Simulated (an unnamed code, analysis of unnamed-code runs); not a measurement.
# The substitutional impurity C_N in AlN (P6_3mc) at charge 0, part 2 of 2

One charge state (0) of a substitutional impurity in AlN (P6_3mc), run in a cell of 192 host atoms with 1 N taken out and 1 C put in.

unnamed code; plane-wave PAW DFT, LDA; relaxation and single points of a defect supercell.

So far: The structure; Geometry, LDA.

### 3. Levels and charges at this geometry

Level of this step: plane-wave PAW DFT, LDA; single point of a neutral defect supercell on the structure relaxed with LDA (unnamed code).

This run also reports how far each state near the gap is spread, and the spin density at the nuclei.

The input, q0_M1.point/input.yaml:

```yaml
crystal:
  checkpoint: "../q0_M1.relax_smeared.run"
  host: checkpoint
basis:
  ecutwfc: 420
  xc_grid: 2
hamiltonian:
  xc: lda
kpoints:
  mp_grid: { grid: [1, 1, 1] }
magnetization:
  spin_polarized: true
  initial_magnetization: 1
  spin_locking: { lock_magnetization: hard }
scf:
  occupations: { method: fermi_dirac, width: 0.01 }
  max_iter: 60
output:
  forces: true
  eigenvalues: true
  charged_corrections:
    epsilon: [4.5, 4.5, 4.73]
    static_epsilon: [8.21, 8.21, 9.77]
    defect_position: [0.333333, 0.166667, 0.459664]
  eigenstates: { localisation: true }
  populations: true
  efg: {}
  band_densities: [{ bands: [v1, v1] }, { bands: [c1, c1] }]
  write_density: true
  write_potential: true
  volumetric_format: npy
checkpoint:
  write: "../q0_M1.point.run"
  compress: false
  write_wavefunctions: false
  write_every: 100000
```

Started as:

```console
> dft run input.yaml --threads 4 --pin off --max-ram 14131MiB --backend cpu --events-out ev --progress --plain --runs-dir out
```

Numbers of over 12 decimals in the logs are rounded to 6 here.

What it wrote:

```text
[...]
crystal.checkpoint: the structure is that of <dir>, a `relax` run, at its step 9: its result, under lda at a charge of 0 e; 192 atoms read, 1 with a starting moment; this run starts in the magnetic order that was found there; [...]
[...]
Crystal: 192 atoms, lattice volume = 1960.459 Å³
Basis set: ecut = 420 eV, 38359 PW (Γ), exchange–correlation on 180×180×200 points (8 copies of the dense FFT grid, shifted against one another)
Bands: 576, of which v1, the nominal top of the filled ones, is band 384 counted from 1 (383 counted from 0)
Symmetry: 1 space group operations
[...]
k-points: 1
[...]
Starting moments: Σ|m| = 1 μB on 1 of 192 sites
[...]
SCF iter   1: F=—  HF=-85436.833288 eV  |F-HF|=—  |Δ(HF+E_count)|=         —  Δρ=6.91e-2 (↑6.89e-2 ↓6.91e-2)  dr2=4.58e2  dr2_m=2.43e-1  M=1.000 μB ∫|m|=1.176 μB  β_m=0.30  ethr=3.10e-3  ⟨swp⟩=6.0  Hψ=5130  notcnv=0  defer=76
[...]
SCF iter  12: F=-85288.507462 eV  HF=-85288.507462 eV  |F-HF|=1.11e-8  |Δ(HF+E_count)|=  7.86e-10  Δρ=4.37e-7 (↑4.30e-7 ↓4.37e-7)  dr2=1.34e-8  dr2_m=2.74e-10  M=1.000 μB ∫|m|=1.079 μB  ethr=5.30e-12  ⟨swp⟩=6.0  Hψ=4740  notcnv=0
SCF 1 converged in 12 iterations: F = -85288.507462 eV  dr2 = 1.34e-8
[...]
SCF converged after 12 iterations
Stability checked in part: among states of this total moment the steps that led to this state did not find it unstable. No probe was made; neither looks for a lower state of another moment (fixed_total_moment; see scf.lower_state_search)
Magnetization: 1.0000 μB (384.0000 up, 383.0000 down)
Absolute magnetization: 1.0821 μB (∫|ρ↑−ρ↓|, with the PAW one-centre terms)
[...]
Per-site moments (μB) at R_I (Å): [(0.000482201, 0.772354), (-1.3825033364421566e-5, 0.773047), (0.00134486, 0.772491), [... 189 left out ...]
Free energy (F): -85288.507462 eV
[...]
Internal energy: -85288.507461 eV  (E = F + TS)
E sigma→0 (E₀):  -85288.507462 eV
Entropy (-TS):   -0.000001 eV (-0.000 meV/atom)
Fermi energy:    7.641314 (↑ 9.434922, ↓ 7.641314) eV
[...]
--- Forces (eV/Å), atoms counted from 1 ---
  atom   1  Al     0.00006140     0.00066023    -0.00017798
  atom   2  Al     0.00067766    -0.00012157    -0.00133144
  [... 1 atom left out ...]
  atom   4  N     -0.00059332     0.00056783    -0.00014532
  atom   5  Al    -0.00175971    -0.00137231    -0.00050153
  [... 2 atoms left out ...]
  atom   8  N      0.00004149     0.00048508    -0.00153763
  [... 41 atoms left out ...]
  atom  50  Al    -0.00142692    -0.00122354     0.00005928
  [... 2 atoms left out ...]
  atom  53  Al    -0.00455729    -0.00167986     0.00026927
  atom  54  Al     0.00102843     0.00102480     0.00077037
  atom  55  C      0.00591369    -0.00095799    -0.00171770
  atom  56  N      0.00174352    -0.00024292     0.00091043
  [... 7 atoms left out ...]
  atom  64  N     -0.00016651     0.00046319     0.00100279
  atom  65  Al    -0.00387065     0.00093764     0.00191967
  [... 127 atoms left out ...]
  max |Σ_I F_I| component: 7.53e-6 eV/Å
--- PAW observables at the nuclei: V_zz in 10²¹ V/m², potentials from the cell's mean, atoms counted from 1 ---
  [... 6 lines on atoms farther from the defect left out ...]
  atom   4  N  V_zz =    -0.269557   η = 0.9177   by run symmetry: allowed
            electrostatic potential = -516.852647 V   contact ρ = 1388.903144 e/Å³   contact ρ_s (e/Å³): all electrons +0.006532, valence +0.025525
  atom   5  Al V_zz =    +1.407395   η = 0.5038   by run symmetry: allowed
[...]
atom   8  N  V_zz =    +0.666819   η = 0.2943   by run symmetry: allowed
[...]
atom  50  Al V_zz =    +1.562630   η = 0.6118   by run symmetry: allowed
[...]
atom  53  Al V_zz =    +1.397740   η = 0.4530   by run symmetry: allowed
[...]
atom  54  Al V_zz =    +1.019207   η = 0.2260   by run symmetry: allowed
[...]
atom  55  C  V_zz =    +5.176056   η = 0.0254   by run symmetry: allowed
[...]
atom  56  N  V_zz =    +0.698477   η = 0.2816   by run symmetry: allowed
[...]
atom  64  N  V_zz =    +1.167844   η = 0.2877   by run symmetry: allowed
[...]
atom  65  Al V_zz =    -1.546039   η = 0.2664   by run symmetry: allowed
[...]
--- Band table (eV) ---
[...]
--- Löwdin populations: 192 sites ---
  site symbol       q [e]    m [muB]
     0     Al      1.9186     0.0012
     1     Al      1.9142    -0.0004
  [... 1 atom left out ...]
     3      N      6.0125     0.0176
     4     Al      1.9600     0.0040
  [... 2 atoms left out ...]
     7      N      5.9940     0.0616
  [... 41 atoms left out ...]
    49     Al      1.9474     0.0332
  [... 2 atoms left out ...]
    52     Al      1.9596     0.0050
    53     Al      1.9106    -0.0023
    54      C      5.0323     0.5698
    55      N      5.9932     0.0634
  [... 7 atoms left out ...]
    63      N      5.9846     0.0822
    64     Al      1.9635    -0.0068
  [... 127 atoms left out ...]
  spilling = 0.008088 (of n_electrons = 767.000000)
--- Band densities, each state counted as filled ---
  window                                       electrons  max residual (eV)  cut levels
  bands: [v1, v1]                    1.000000 + 1.000000             8.0e-5           0
  bands: [c1, c1]                    1.000000 + 1.000000             4.8e-5           0
```

Elapsed: 2.3 min, on 4 threads of Arm Neoverse V2, shared host; peak memory 5.2 GiB.

From eigenstates.tsv, first k-point; energies on the run's zero. The participation number counts the atoms that a state is spread over, of 192; bands count from 0.

| spin | band | energy (eV) | occupation | participation | largest share on | share |
| --- | --- | --- | --- | --- | --- | --- |
| down | 377 | 6.706 | 1.00 | 80.0 | N59 | 0.03 |
| down | 378 | 6.852 | 1.00 | 108.5 | N123 | 0.02 |
| down | 379 | 6.852 | 1.00 | 109.5 | N147 | 0.02 |
| down | 380 | 7.061 | 1.00 | 109.4 | C55 | 0.02 |
| down | 381 | 7.502 | 1.00 | 5.4 | C55 | 0.40 |
| down | 382 | 7.504 | 1.00 | 5.7 | C55 | 0.39 |
| down | 383 | 7.773 | 0.00 | 4.8 | C55 | 0.43 |
| down | 384 | 11.549 | 0.00 | 187.4 | N51 | 0.01 |
| down | 385 | 11.998 | 0.00 | 165.3 | Al110 | 0.01 |
| down | 386 | 12.017 | 0.00 | 158.0 | Al9 | 0.01 |
| down | 387 | 12.018 | 0.00 | 167.4 | Al150 | 0.01 |
| up | 378 | 6.844 | 1.00 | 103.9 | N147 | 0.02 |
| up | 379 | 6.846 | 1.00 | 105.1 | N36 | 0.02 |
| up | 380 | 6.996 | 1.00 | 39.2 | C55 | 0.13 |
| up | 381 | 7.214 | 1.00 | 12.4 | C55 | 0.26 |
| up | 382 | 7.311 | 1.00 | 6.2 | C55 | 0.37 |
| up | 383 | 7.322 | 1.00 | 7.4 | C55 | 0.34 |
| up | 384 | 11.544 | 0.00 | 187.5 | N51 | 0.01 |
| up | 385 | 11.997 | 0.00 | 164.6 | Al110 | 0.01 |
| up | 386 | 12.013 | 0.00 | 158.3 | Al21 | 0.01 |
| up | 387 | 12.016 | 0.00 | 166.1 | Al150 | 0.01 |
| up | 388 | 12.027 | 0.00 | 159.2 | Al58 | 0.01 |

Under LDA at the zone centre alone, the highest filled state is spin down, spread over 6 of 192 atoms, and the lowest empty one, 0.27 eV above it, is spin down, spread over 5 of 192 atoms.

Löwdin populations of the atoms near the centre, and their excess over far atoms of the same element, which can also hold differences between inequivalent host sites (the log counts sites from 0):

| atom | distance from the centre (Å) | electrons | excess |
| --- | --- | --- | --- |
| C55 | 0.06 | 5.032 | - |
| Al50 | 1.93 | 1.947 | 0.029 |
| Al5 | 1.93 | 1.960 | 0.042 |
| Al53 | 1.93 | 1.960 | 0.041 |
| Al65 | 1.95 | 1.964 | 0.045 |
| N64 | 3.02 | 5.985 | -0.032 |
| Al54 | 3.02 | 1.911 | -0.008 |
| N56 | 3.05 | 5.993 | -0.023 |

The largest moments in the atoms' spheres: C55 0.33, N64 0.06, N56 0.05, N8 0.05, Al50 0.01, N4 0.01 μB.

Isotropic hyperfine couplings from the contact spin densities (Fermi contact term with core polarisation, no dipolar part), the largest:

| atom | isotope | distance from the centre (Å) | contact spin density (e/Å³) | A (MHz) |
| --- | --- | --- | --- | --- |
| Al50 | 27Al | 1.93 | 0.181 | 31.2 |
| Al65 | 27Al | 1.95 | -0.0743 | -12.8 |
| C55 | 13C | 0.06 | 0.0557 | 9.3 |
| Al5 | 27Al | 1.93 | -0.0390 | -6.7 |
| Al53 | 27Al | 1.93 | -0.0321 | -5.6 |
| Al54 | 27Al | 3.02 | 0.0316 | 5.5 |
| N64 | 14N | 3.02 | 0.0961 | 4.6 |
| Al61 | 27Al | 4.71 | 0.0233 | 4.0 |
| N56 | 14N | 3.05 | 0.0627 | 3.0 |
| N8 | 14N | 3.05 | 0.0601 | 2.9 |

Spin density in the ac plane at fractional y = 0.167, through the centre, with atoms of Al and N and C within 0.45 Å of it.

Ten even steps from '0' (0.00 e/Å³) to '9' (0.25 e/Å³), each cell a mean:
```
00000000000000000000000000000000000
00000000000000000000000000000000000
00000000000000000000000000000000000
00000000000000000000000000000000000
00000000000000000000000000000000000
00000000000000000000000000000000000
00000000000000000000000000000000000
00000000000000000000000000000000000
00000000000000000000000000000000000
00000000000000000000000000000000000
00000000000000000000000000000000000
00000000013662000000000000000000000
00000000002991000000000000000000000
00000000003992000000000000000000000
00000000002331000000000000000000000
00000000000000000000000000000000000
00000000000000000000000000000000000
00000000000000000000000000000000000
00000000000000000000000000000000000
00000000000000000000000000000000000
00000000000000000000000000000000000
00000000000000000000000000000000000
00000000000000000000000000000000000
00000000000000000000000000000000000
```
Columns run along a (12.4 Å), rows up along c (14.8 Å). Atoms in or near the plane, at fractional coordinates: Al at (0.08, 0.33), N at (0.08, 0.13), Al at (0.08, 0.67), N at (0.08, 0.46), Al at (0.08, 0.00), N at (0.08, 0.79), Al at (0.33, 0.33), N at (0.33, 0.13), Al at (0.33, 0.66), C at (0.33, 0.46), Al at (0.33, 0.00), N at (0.33, 0.79), Al at (0.58, 0.33), N at (0.58, 0.13) and more.

Valence density in the ac plane at fractional y = 0.167, through the centre, with atoms of Al and N and C within 0.45 Å of it. It is the smooth field of the valence electrons, not physical close to the nuclei.

Values in e/Å³, 13 rows by 16 columns, each cell a mean:
```
0.3 0.1 0.3 0.5 0.3 0.1 0.3 0.5 0.3 0.1 0.3 0.5 0.3 0.1 0.3 0.5
0.2 0.3 0.2 0.2 0.2 0.3 0.2 0.2 0.2 0.3 0.2 0.2 0.2 0.3 0.2 0.2
1.0 2.8 0.9 0.2 1.0 2.7 0.9 0.2 1.0 2.8 0.9 0.2 1.0 2.8 0.9 0.2
0.3 0.7 0.3 0.1 0.3 0.7 0.3 0.1 0.3 0.7 0.3 0.1 0.3 0.7 0.3 0.1
0.3 0.1 0.3 0.4 0.3 0.1 0.3 0.4 0.3 0.1 0.3 0.4 0.3 0.1 0.3 0.4
0.2 0.1 0.2 0.2 0.2 0.1 0.2 0.2 0.2 0.1 0.2 0.2 0.2 0.1 0.2 0.2
0.9 1.9 0.6 0.2 0.7 1.2 0.6 0.2 0.7 1.9 0.8 0.2 0.8 1.9 0.7 0.2
0.7 1.7 0.5 0.1 0.5 1.0 0.4 0.1 0.6 1.7 0.6 0.1 0.6 1.7 0.5 0.1
0.2 0.1 0.2 0.3 0.2 0.1 0.2 0.3 0.2 0.1 0.2 0.3 0.2 0.1 0.2 0.3
0.2 0.1 0.2 0.3 0.2 0.1 0.2 0.3 0.2 0.1 0.2 0.4 0.2 0.1 0.2 0.4
0.4 0.9 0.4 0.2 0.4 0.9 0.4 0.2 0.4 0.9 0.4 0.2 0.4 0.9 0.4 0.2
0.9 2.6 0.8 0.2 0.9 2.6 0.8 0.2 0.9 2.6 0.8 0.2 0.9 2.6 0.8 0.2
0.2 0.3 0.2 0.2 0.2 0.2 0.2 0.2 0.2 0.3 0.2 0.2 0.2 0.3 0.2 0.2
```
Columns run along a (12.4 Å), rows up along c (14.8 Å). Atoms in or near the plane, at fractional coordinates: Al at (0.08, 0.33), N at (0.08, 0.13), Al at (0.08, 0.67), N at (0.08, 0.46), Al at (0.08, 0.00), N at (0.08, 0.79), Al at (0.33, 0.33), N at (0.33, 0.13), Al at (0.33, 0.66), C at (0.33, 0.46), Al at (0.33, 0.00), N at (0.33, 0.79), Al at (0.58, 0.33), N at (0.58, 0.13) and more.

Electrostatic potential energy in the ac plane at fractional y = 0.167, through the centre, with atoms of Al and N and C within 0.45 Å of it. With pseudopotentials it is smooth inside the atoms' cores, unlike the true potential.

Ten even steps from '0' (-40 eV) to '9' (10 eV), each cell a mean:
```
86776799976776899976766899866767899
99888999998888999998889999998889999
99999999999999999999999999999999999
89889987899889877899889877898889877
85003888884005888882006888871017888
97325999996227999995238999984248999
98777999998778999987778999987778999
86786799976776799966876899867876899
86776799976776899976766899866767899
99888999998778999998889999998889999
99999999999999999999999999999999999
99889987898779987899889877898889877
85004888884005888883006888871027888
96226999997337999995237999984248999
98777999998778999997778999987778999
86786799976776799966876899867876899
86776799976776899976766899866767999
99888999998778999998889999998889999
99999999999999999999999999999999999
89889987899889987899889877898889877
85003888884005888883006888871027888
97325999996227999995238999984248999
98777999998778999987778999987778999
86786799976776799966876899867876899
```
Columns run along a (12.4 Å; values clipped at the 3rd and 97th percentile), rows up along c (14.8 Å). Atoms in or near the plane, at fractional coordinates: Al at (0.08, 0.33), N at (0.08, 0.13), Al at (0.08, 0.67), N at (0.08, 0.46), Al at (0.08, 0.00), N at (0.08, 0.79), Al at (0.33, 0.33), N at (0.33, 0.13), Al at (0.33, 0.66), C at (0.33, 0.46), Al at (0.33, 0.00), N at (0.33, 0.79), Al at (0.58, 0.33), N at (0.58, 0.13) and more.

From the caveats of place-levels on the LDA run of this state at the zone centre alone, each cut to its opening words:

- charge 0 (1 μB): its only k-point is the zone centre, where a defect's energies can be off by tenths of an eV or more
- charge 0 (1 μB): it set out from the moments of a save, which an earlier run chose

### 4. What came out

```json
{"charge": "0", "total moment": "1.00 μB, locked in the input", "energy gained in the first finished relaxation of this state as set up": "5.45 eV, from the randomly displaced start", "largest displacement from the ideal sites": "0.08 Å", "neighbours of C55": "Al 1.91, Al 1.93, Al 1.93, Al 1.98, Al 2.97, N 3.01, N 3.01, N 3.05, N 3.06 Å", "move of C55 off its site": "0.06 Å", "highest filled state at the first k-point": "spin down, spread over 6 of 192 atoms", "lowest empty state at the first k-point": "0.27 eV above it, spin down, spread over 5 of 192 atoms", "largest moment in an atom's sphere": "0.33 μB on C55", "largest contact hyperfine coupling": "31 MHz (27Al, Al50)"}
```

At charge 0 the cell relaxes by 5.45 eV from its start (a figure that depends in part on that start) in its first finished relaxation; after the last one (LDA) atoms stand up to 0.08 Å from the ideal sites; at the first k-point the highest filled state is spread over 6 of 192 atoms and the lowest empty one lies 0.27 eV above it. place-levels (LDA) holds charge 0 at 1 μB, and puts (0/−1) at 0.92 eV above the valence top, with a gap of 4.41 eV. The energy fell by 5.452 eV from the randomly displaced start; against the sites as typed, Al65 ends farthest off, by 0.08 Å. Limits: sampling at the zone centre alone can move energies of charged and open-shell states by tenths of an eV or more in cells of this size; LDA makes the gap too small and tends to spread out bound carriers.

[Logs are printed without paths, hosts, clocks, repeated set-up lines and the standing remarks that a program may print on its own settings, such as how far it seeks lower states.]

[Hosts, paths, dates, database ids (printed as entryN), source tags and the programs' standing remarks are cut or masked in the printed files.]

[A defect's name tells the site on which it was built; relaxed atoms can leave that site.]

[For some hosts the program warned that the k-mesh of the response run may be too coarse for force constants and the static dielectric constant; such warnings are not shown here.]
